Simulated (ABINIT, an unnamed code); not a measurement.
# TaC (Fm-3m): from the cell to the phonon bands, part 4 of 4

How does TaC (Fm-3m) vibrate, and is this structure a minimum?

ABINIT 10.8.3; DFT PBE, scalar-relativistic, plane waves, PseudoDojo norm-conserving pseudopotentials.

So far, highest frequency (cm⁻¹): step 7 (dispersion) 666.

The database entry behind the starting cell differs from later determinations by our own check (0.1 to 0.3 % short, probably kX units), so it need not match the best structure at ambient conditions.

## 9. The same in the unnamed code

A second program on the same cell, potentials, cutoff and meshes tests the implementation of the phonon response, not its convergence.

This step: DFT PBE, scalar-relativistic, plane waves, PseudoDojo norm-conserving pseudopotentials (unnamed code).

input.yaml reads:

```yaml
crystal:
  lattice:
    - [0.0, 2.2374885514, 2.2374885514]
    - [2.2374885514, 0.0, 2.2374885514]
    - [2.2374885514, 2.2374885514, 0.0]
  atoms:
    - { symbol: Ta, position: [0.0, 0.0, 0.0] }
    - { symbol: C, position: [0.5, 0.5, 0.5] }
kpoints:
  mp_grid: { grid: [10, 10, 10] }
hamiltonian:
  xc: pbe
  pseudopotentials: { kind: nc, accuracy: standard }
scf:
  occupations: { method: gaussian, width: 0.27211 }
output:
  eigenvalues: true
basis:
  ecutwfc: 1006.821
phonons:
  method: dfpt
  qmesh: [2, 2, 2]
  temperatures: { t_max: 1000, t_step: 50 }
  qpath:
    path:
      - [[0.0, 0.0, 0.0], [0.5, 0.0, 0.5], [0.625, 0.25, 0.625]]
      - [[0.375, 0.375, 0.75], [0.0, 0.0, 0.0], [0.5, 0.5, 0.5], [0.5, 0.25, 0.75], [0.5, 0.0, 0.5]]
    npoints: 10
  electrical_resistivity: { temperatures: [77, 300], mesh: [30, 30, 30] }
```

Launch:

```
> dft run input.yaml --threads 8 --pin off --max-ram 16384MiB --backend cpu --events-out ev --progress --plain --runs-dir out
```

Numbers of over 12 decimals in the logs are rounded to 6 here.

What it wrote:

```text
Warning: basis.ecutwfc = 1006.821 eV is below the records' recommended 1115.666836 eV, and the density's cutoff is lower with it unless basis.ecutrho_ratio is high enough to keep the records' density cutoff: compare with a run at a higher cutoff
Engine: dft, aarch64-unknown-linux-gnu
Pseudopotentials: kind: nc
Pseudopotential: Ta, nc, valence charge 13, recommended cutoff 789.130201 eV (normal), Ta.nc.paw (PseudoDojo's, or run here from an input of PseudoDojo's; its table is named by hamiltonian.pseudopotentials.accuracy)
Pseudopotential: C, nc, valence charge 4, recommended cutoff 1115.666836 eV (normal), C.nc.paw (PseudoDojo's, or run here from an input of PseudoDojo's; its table is named by hamiltonian.pseudopotentials.accuracy)
Functional definition: PBE
  parameter kappa = 0.804
  parameter beta = 0.066725
  exchange = pbe_x(kappa = kappa, mu = beta*pi^2/3)
  correlation = pbe_c(beta = beta)
Crystal: 2 atoms, lattice volume = 22.403 Å³
Basis set: ecut = 1006.821 eV, 1639 PW (Γ), exchange–correlation on 72×72×72 points (8 copies of the dense FFT grid, shifted against one another)
Bands: 13, of which v1, the nominal top of the filled ones, is band 9 counted from 1 (8 counted from 0)
Symmetry: 48 space group operations
k-points: 47 of 1000
Non-local potential: Ta, projectors of the file, l = 0: 2, l = 1: 2, l = 2: 2, l = 3: 2
Non-local potential: C, projectors of the file, l = 0: 2, l = 1: 2
Initial density: superposition of atomic densities (chi_scale 0.1, normalization cell, long waves kept (reshape's long-wave potential 0.00 eV rms))
Initial wavefunctions: pseudopotential atomic-orbital guess
Functional: x = pbe(κ = 0.804, μ = 0.219515), c = pbe(β = 0.066725)
SCF iter   1: F=—  HF=-1937.668204 eV  |F-HF|=—  |Δ(HF+E_count)|=         —  Δρ=1.11e-1  dr2=3.89e0  ethr=3.10e-3  ⟨swp⟩=6.0  Hψ=8557  notcnv=0
automatic band count: the SCF goes on with 17 bands, as 13 were too few: they end inside the smearing window of the response
preconditioner: auto → none  [metal: Δε(μ)=0.206 eV  Ē_g=15.100 eV  σ=0.272 eV  W_gap=0.37  n_scr=8 (ndim 8)  ℏωp=23.5 eV  f_vac=0.000  D(μ)=0.51/eV (n_scr^D=0)  sad-step TF]
SCF iter   2: F=—  HF=-1936.737831 eV  |F-HF|=—  |Δ(HF+E_count)|=   9.30e-1  Δρ=3.35e-2  dr2=2.79e-1  ethr=3.10e-3  ⟨swp⟩=2.4  Hψ=1518  notcnv=0  defer=125
SCF iter   3: F=—  HF=-1936.683827 eV  |F-HF|=—  |Δ(HF+E_count)|=   5.40e-2  Δρ=9.86e-3  dr2=8.83e-3  ethr=1.64e-3  ⟨swp⟩=1.7  Hψ=827  notcnv=0  defer=124
SCF iter   4: F=—  HF=-1936.684677 eV  |F-HF|=—  |Δ(HF+E_count)|=   8.50e-4  Δρ=1.17e-3  dr2=2.78e-4  ethr=5.19e-5  ⟨swp⟩=1.9  Hψ=905  notcnv=0  defer=124
SCF iter   5: F=—  HF=-1936.684627 eV  |F-HF|=—  |Δ(HF+E_count)|=   4.98e-5  Δρ=1.79e-4  dr2=2.85e-6  ethr=1.63e-6  ⟨swp⟩=2.3  Hψ=1063  notcnv=0  defer=124
SCF iter   6: F=—  HF=-1936.684625 eV  |F-HF|=—  |Δ(HF+E_count)|=   2.07e-6  Δρ=3.94e-5  dr2=5.65e-8  ethr=1.68e-8  ⟨swp⟩=2.5  Hψ=1117  notcnv=0  defer=124
SCF iter   7: F=—  HF=-1936.684624 eV  |F-HF|=—  |Δ(HF+E_count)|=   1.34e-6  Δρ=3.60e-6  dr2=1.22e-9  ethr=3.32e-10  ⟨swp⟩=2.4  Hψ=1135  notcnv=0  defer=125
SCF iter   8: F=—  HF=-1936.684624 eV  |F-HF|=—  |Δ(HF+E_count)|=  3.14e-10  Δρ=5.71e-7  dr2=2.22e-11  ethr=7.15e-12  ⟨swp⟩=2.4  Hψ=1055  notcnv=0  defer=125
SCF iter   9: F=-1936.684624 eV  HF=-1936.684624 eV  |F-HF|=9.09e-13  |Δ(HF+E_count)|=  4.55e-13  Δρ=5.89e-8  dr2=3.43e-13  ethr=1.00e-12  ⟨swp⟩=12.9  Hψ=4779  notcnv=0
SCF 1 converged in 9 iterations: F = -1936.684624 eV  dr2 = 3.43e-13
phonons: the bands overlap, so this run is a metal and interpolates without the dipole-dipole term. If the crystal is really an insulator or semiconductor, its LO-TO splitting is missing
NSCF: frozen V_eff on 47 k-points
NSCF: frozen V_eff on 102 k-points
DFPT response loops at q = (0, 0, 0) (fractional): preconditioner auto → Kerker (q_TF=auto, 2.606 Å⁻¹) (partly filled bands, converged f_vac=0.000); β = 1.00, the filter's whole step (`scf.mixing.beta` (0.50) is not read by the response loops under this deck's `scf.mixing.preconditioner`; to damp them name `kerker` or `kerker_dos`, under which they read `scf.mixing.beta`, and type it under 1.00, their step now; both keys bind the ground state too); Broyden in place of MSR1
NSCF: frozen V_eff on 564 k-points
DFPT response loops at q = (0, 0, -0.5) (fractional): mixed as the last ones told, above
NSCF: frozen V_eff on 342 k-points
DFPT response loops at q = (0, -0.5, -0.5) (fractional): mixed as the last ones told, above
Bands: 17, of which v1, the nominal top of the filled ones, is band 9 counted from 1 (8 counted from 0)
SCF iter   1: F=—  HF=-1937.668204 eV  |F-HF|=—  |Δ(HF+E_count)|=         —  Δρ=1.11e-1  dr2=3.89e0  ethr=3.10e-3  ⟨swp⟩=6.0  Hψ=4884  notcnv=0
SCF iter   2: F=—  HF=-1936.737831 eV  |F-HF|=—  |Δ(HF+E_count)|=   9.30e-1  Δρ=3.35e-2  dr2=2.79e-1  ethr=3.10e-3  ⟨swp⟩=2.4  Hψ=1518  notcnv=0  defer=125
SCF iter   3: F=—  HF=-1936.683827 eV  |F-HF|=—  |Δ(HF+E_count)|=   5.40e-2  Δρ=9.86e-3  dr2=8.83e-3  ethr=1.64e-3  ⟨swp⟩=1.7  Hψ=827  notcnv=0  defer=124
SCF iter   4: F=—  HF=-1936.684677 eV  |F-HF|=—  |Δ(HF+E_count)|=   8.50e-4  Δρ=1.17e-3  dr2=2.78e-4  ethr=5.19e-5  ⟨swp⟩=1.9  Hψ=905  notcnv=0  defer=124
SCF iter   5: F=—  HF=-1936.684627 eV  |F-HF|=—  |Δ(HF+E_count)|=   4.98e-5  Δρ=1.79e-4  dr2=2.85e-6  ethr=1.63e-6  ⟨swp⟩=2.3  Hψ=1063  notcnv=0  defer=124
SCF iter   6: F=—  HF=-1936.684625 eV  |F-HF|=—  |Δ(HF+E_count)|=   2.07e-6  Δρ=3.94e-5  dr2=5.65e-8  ethr=1.68e-8  ⟨swp⟩=2.5  Hψ=1117  notcnv=0  defer=124
SCF iter   7: F=—  HF=-1936.684624 eV  |F-HF|=—  |Δ(HF+E_count)|=   1.34e-6  Δρ=3.60e-6  dr2=1.22e-9  ethr=3.32e-10  ⟨swp⟩=2.4  Hψ=1135  notcnv=0  defer=125
SCF iter   8: F=—  HF=-1936.684624 eV  |F-HF|=—  |Δ(HF+E_count)|=  3.14e-10  Δρ=5.71e-7  dr2=2.22e-11  ethr=7.15e-12  ⟨swp⟩=2.4  Hψ=1055  notcnv=0  defer=125
SCF iter   9: F=-1936.684624 eV  HF=-1936.684624 eV  |F-HF|=6.82e-13  |Δ(HF+E_count)|=  2.27e-13  Δρ=5.86e-8  dr2=3.36e-13  ethr=1.00e-12  ⟨swp⟩=2.9  Hψ=1636  notcnv=0
SCF 2 converged in 9 iterations: F = -1936.684624 eV  dr2 = 3.36e-13
NSCF: frozen V_eff on 752 k-points
SCF converged after 9 iterations
Free energy (F): -1936.684624 eV
Harris-Foulkes:  -1936.684624 eV  (|F-HF|=9.09e-13)
Internal energy: -1936.667953 eV  (E = F + TS)
E sigma→0 (E₀):  -1936.676288 eV
Entropy (-TS):   -0.016671 eV (-8.336 meV/atom)
Fermi energy:    19.590200 eV
--- Per-component energies (eV) ---
  E_band       = -71.497353
  E_kinetic    = 576.997112
  E_local      = -824.061029  (includes V_loc(G=0)·N_el)
  E_nonlocal   = 120.656717
  E_hartree    = 198.657714
  E_xc         = -461.903216
  E_vxc        = -342.405593  (∫ρ·V_xc dr)
  E_ewald      = -1547.015251
  E_smearing   = -0.016671  (= −TS)
  E_closure    = -0.000000  (closes the sum)
  Σ components = -1936.684624   (vs F -1936.684624, Δ=0.00e0)
--- Band table (eV; the first three rows and the last of 47) ---
  k-point 0: bands = [... 5 lower, 18.3072, 18.3072, 18.3072, 19.0970, 19.0970, 19.0970, 20.2604, 20.2604, ... 4 higher]
  k-point 1: bands = [... 5 lower, 17.0972, 17.5325, 17.5325, 18.8359, 18.8359, 19.7338, 21.8436, 21.8436, ... 4 higher]
  k-point 2: bands = [... 5 lower, 15.3142, 16.1373, 16.1373, 19.5280, 19.5280, 20.2941, 24.1153, 24.1153, ... 4 higher]
  k-point 46: bands = [... 5 lower, 14.6268, 14.6621, 14.6931, 20.2564, 22.0622, 23.6411, 24.3296, 25.9414, ... 4 higher]
--- Phonons (Γ-DFPT): 2 representative perturbations + reference (Σ response iterations 7) ---
  ASR residual: 1.337e-4 → 0.000e0 eV/Å²; symmetrization residual: 1.048e-7 eV/Å²
  ASR residual per site (eV/Å²): 1.34e-4 5.94e-6
  Γ frequencies (cm⁻¹): 0.00 0.00 0.00 541.54 541.54 541.54
--- Phonons (arbitrary-q DFPT): 3 irreducible q on the 2×2×2 mesh ---
  q = [0.0000, 0.0000, 0.0000] (star 1, of the zone-centre solve; hermiticity 1.73e-8, symmetrization 7.31e-15): -0.00 0.00 0.00 541.54 541.54 541.54
  q = [0.0000, 0.0000, -0.5000] (star 4, 2 solved perturbations on 282 of 1000 k-point pairs; hermiticity 1.29e-14, symmetrization 8.15e-14, the responses' own estimated error 1.9e-7 eV/Å²): 82.09 82.09 122.60 613.91 613.91 666.15
  q = [0.0000, -0.5000, -0.5000] (star 3, 4 solved perturbations in 546 linear systems a pass and spin channel, the states on 171 of 1000 k-point pairs; hermiticity 3.71e-10, symmetrization 4.58e-14, the responses' own estimated error 1.9e-7 eV/Å²): 149.14 149.14 174.04 577.45 577.45 613.06
  sum rule: each row above includes the acoustic sum rule's correction from the zone centre's row sums; it moved no ω² by more than (0.45 cm⁻¹)²
  mesh force constants: q→R imaginary residual 2.64e-17; ASR residual 1.337e-4 → 0.000e0 eV/Å²; symmetrization residual 6.217e-15 eV/Å²
  interpolated dispersion: 62 rows × 6 modes
  density of states and harmonic sums: on the 24×24×24 q-mesh, interpolated from the force constants of a 2×2×2 supercell (no non-analytic term)
  largest difference from the sums on the solved wave vectors: F 6.42e-2 eV, S 9.65e-5 and C_V 3.23e-5 eV/K
  zero-point energy: 0.134348 eV/cell   skipped modes (ω ≤ 0): 3   left out of the sums: 3.62e-5 of the cell's modes: C_V's classical limit lies that fraction below 3 k_B per atom; for a crystal, a wire or a layer, F and S can be off by more, and a phonons.interpolated_qmesh denser along its periods is the remedy for the sampling
--- Electrical resistivity: potentials and phonons of a 2×2×2 supercell ---
  scattering by harmonic phonons alone, with no dipole-dipole term; scattering by other electrons, impurities, surfaces and spin disorder is left out, and so is spin–orbit coupling
  the resistivity is that of a variational response, whose dependence on the energy is improved iteratively
  at the Fermi level of each mesh (of a tensor a third of its trace):
           mesh   spin    states/(eV spin)  plasma energy (eV)         λ      λ_tr    ħω_log (meV)
       30×30×30                     0.3148              8.1735    0.8225    1.0075          20.361
       15×15×15                     0.3161              8.1575    0.8238    1.0075          20.403
  resistivity on the deck's mesh, µΩ·cm:
     T (K)       trace/3  mesh converged            xx            yy            zz    lowest order   relaxation time
     77.00      2.1843e0             yes      2.1843e0      2.1843e0      2.1843e0        2.4869e0          1.8807e0
    300.00      1.5709e1             yes      1.5709e1      1.5709e1      1.5709e1        1.6089e1          1.3036e1
  mean free path at 77 K (of a tensor a third of its trace): 36.6 nm by what each carries, 32.3 by the Fermi surface alone
  Hall coefficient in a weak field at 77 K (a third of the trace): -1.076e-10 m³/C (as a tensor it moves by 0.8 % between the two finest meshes); by each state's relaxation time: -1.104e-10 m³/C; by a constant relaxation time: -1.031e-10 m³/C
  mean free path at 300 K (of a tensor a third of its trace): 4.58 nm by what each carries, 4.50 by the Fermi surface alone
  Hall coefficient in a weak field at 300 K (a third of the trace): -9.965e-11 m³/C (as a tensor it moves by 0.1 % between the two finest meshes); by each state's relaxation time: -1.037e-10 m³/C; by a constant relaxation time: -1.031e-10 m³/C
  the resistivity times a path that all electrons share, by the Fermi surface of the deck's mesh alone (a third of the trace): 7.065e-16 Ω·m²
  converged in the mesh: between neighbouring meshes, the two finest first, λ moves by 0.16 %, λ_tr by 0.00 % and the resistivity by up to 0.64 %; an estimate, no bound, puts it up to 5.6e-7 % above the Boltzmann equation's exact value after up to 4 iterations (at most 30 are made, fewer where the estimate is under 1.0e-6 % of each spin channel's own resistivity)
  vibrations of 8 cells: unjudged by the run; compare a larger repeat
  the changes of the potential over all sites missed a rigid shift's by 0.00 % (the site terms' by 0.00 %)
  between the force constants' wavevectors the phonons are obtained by Fourier interpolation alone: along a vector of fewer than three repeats the shortest translation of the supercell is 6.329 Å, and under 7.500 Å the phonon self-energy is left out by default: enlarge phonons.supercell (under dfpt, phonons.qmesh)
```

It took 49 s on 8 threads of Arm Neoverse V2, shared host; peak memory 1.8 GiB; 6.1 min of CPU time.

Read from the output:

```
sum-rule residual before enforcement                               : 1.34e-4 eV/Å²
highest optical zone-centre mode (no LO-TO term)                   : 541.5 cm⁻¹
lowest optical zone-centre mode                                    : 541.5 cm⁻¹
lowest mode on the q mesh (acoustic ones at the zone centre apart) : 82.09 cm⁻¹
```

## 10. Side by side: ABINIT PseudoDojo and the unnamed code, PseudoDojo

Numbers from this step:

* root-mean-square difference: 0.04 cm⁻¹
* largest difference: 0.08 cm⁻¹
* root-mean-square difference on the path: 0 cm⁻¹
* largest difference on the path: 0.1 cm⁻¹

The interpolated bands of the two lie on top of each other.

At the solved wavevectors the largest difference (acoustic modes at Γ apart) is 0.01 % of the highest mode.

## 11. Results

```json
{
  "space group after relaxation": "Fm-3m",
  "volume per atom": "11.2 Å³",
  "highest optical zone-centre mode (no LO-TO term)": "541.6 cm⁻¹",
  "q mesh": "2×2×2",
  "lowest mode on the q mesh (acoustic ones at the zone centre apart)": "82.0 cm⁻¹",
  "imaginary modes on the q mesh": "none",
  "largest difference from the unnamed code, PseudoDojo": "0.08 cm⁻¹"
}
```

TaC (Fm-3m) is dynamically stable on the 2×2×2 mesh; its spectrum reaches 666 cm⁻¹. At the PBE level the optical modes of TaC (Fm-3m) at the zone centre lie at 542 cm⁻¹. ABINIT PseudoDojo and the unnamed code, PseudoDojo agree to 0.08 cm⁻¹ (0.01 % of the highest mode compared) on all solved modes but the acoustic ones at Γ, without the LO-TO term. These are harmonic frequencies at zero temperature: anharmonic shifts and linewidths and thermal expansion are left out. Spin-orbit coupling is left out, which can matter for the heavy elements here. In a metal the frequencies hang on the k mesh and the smearing, most of all near Kohn anomalies. The runs are without spin polarisation, although the cell has an odd electron count or an open d or f shell, so a magnetic state was not tested. The unnamed code warns that the cutoff lies 10 % under the one recommended for these files; agreement at one cutoff is not convergence. Electron-phonon sums were run after this but are left out, since no second program bore their λ out within 30 %; a λ that a log prints is not taken as a result. The q mesh stands for a supercell only 6.3 Å across, so branches between the solved wavevectors are rough.

[Host names and launcher messages were left out of these logs when they were recorded.]

[Logs are printed without paths, hosts, clocks, repeated set-up lines and the standing remarks that a program may print on its own settings, such as how far it seeks lower states.]

[Hosts, paths, dates, database ids (printed as entryN), source tags and the programs' standing remarks are cut or masked in the printed files.]
